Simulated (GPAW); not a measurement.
The O K edge of atom 3 in Bi2O3 (Pm), with 1 Bi at 2.18 Å, 2 Bi at 2.24 Å and 1 Bi at 2.76 Å (distorted tetrahedral, site symmetry m), was computed in 2 ways: full core hole (charged cell) and no core hole. Program and functional: GPAW, LDA, without spin-orbit coupling, Gaussian full width 0.9 eV up to 4 eV, rising linearly to 3.5 eV at 25 eV; cells of 5 and 20 atoms (the run without a hole in the smaller).

Each run is counted from its own lowest empty level or Fermi level and scaled to a mean of 1 over its first 20 eV.

```csv
E (eV),run 1,run 2
-2.00,0.00,0.00
-1.25,0.00,0.00
-0.50,0.17,0.07
0.25,1.39,1.14
1.00,1.16,1.64
1.75,1.59,1.41
2.50,2.65,1.78
3.25,2.18,2.48
4.00,1.27,2.46
4.75,0.85,1.45
5.50,0.48,0.81
6.25,0.24,0.35
7.00,0.37,0.37
7.75,0.58,0.49
8.50,0.93,0.79
9.25,1.08,0.93
10.00,0.96,0.82
10.75,0.99,0.85
11.50,1.12,0.94
12.25,1.13,0.97
13.00,1.06,0.95
13.75,0.99,0.90
14.50,0.92,0.86
15.25,0.86,0.82
16.00,0.79,0.74
16.75,0.70,0.64
17.50,0.63,0.57
18.25,0.63,0.54
19.00,0.68,0.55
19.75,0.77,0.60
20.50,0.87,0.66
21.25,0.97,0.72
22.00,1.05,0.78
22.75,1.07,0.81
23.50,1.04,0.80
24.25,0.97,0.78
25.00,0.92,0.74
25.75,0.89,0.73
26.50,0.89,0.73
27.25,0.90,0.73
28.00,0.91,0.74
28.75,0.93,0.75
29.50,0.94,0.77
30.25,0.96,0.78
31.00,0.96,0.79
31.75,0.94,0.79
```

**Question.** Which run is which?

Run 1: full core hole (charged cell) (area from −2 to 6 eV 8.8, main maxima 0.5 eV (1.54), 2.6 eV (2.68), 9.1 eV (1.08) and 11.9 eV (1.14)). Run 2: no core hole (area from −2 to 6 eV 10.0, main maxima 0.7 eV (1.78), 3.6 eV (2.72), 9.1 eV (0.93) and 12.3 eV (0.97)). With each curve scaled to its own mean, the area from −2 to 6 eV with the hole is 8.8 against 10.0, and the centre of weight from −1 to 20 eV moves by +0.5 eV (first and strongest maxima below 20 eV: 0.7 eV (1.78), 3.6 eV (2.72) and 12.3 eV (0.97) without the hole, 0.5 eV (1.54), 2.6 eV (2.68) and 11.9 eV (1.14) with it): the weight at the onset falls, probably as the absorber's own filled states drop away from the neighbours' empty ones and mix less with them.

Measured cost of the runs behind these results (GPAW, LDA, Bi2O3, cutoff 500 eV), all on 4 MPI ranks of Arm Neoverse V2, shared host:

| run | atoms | k-mesh | spectrum's k-mesh | empty bands | core hole | wall time |
| --- | --- | --- | --- | --- | --- | --- |
| SCF | 5 | 6×7×5 | – | – | – | 20 s |
| core-level spectrum | 5 | 6×7×5 | 5×6×4 | 54 | – | 43 s |
| core-level spectrum | 20 | 3×3×3 | 4×4×4 | 206 | FCH | 13 min |

[Banner, clock and machine lines of the logs are left out without a mark of their own.]

[Logs are printed without paths, hosts, clocks, repeated set-up lines and the standing remarks that a program may print on its own settings, such as how far it seeks lower states.]

[Hosts, paths, dates, database ids (printed as entryN), source tags and the programs' standing remarks are cut or masked in the printed files.]

[Lists of maxima count a maximum above −3 eV only where it reaches 4 % of the highest in the window and stands out from its surroundings by 2 % of it (1.5 % where it reaches 55 %); shoulders and weaker maxima are passed over, and of the rest the first, up to two pre-edge ones and the few strongest are named.]
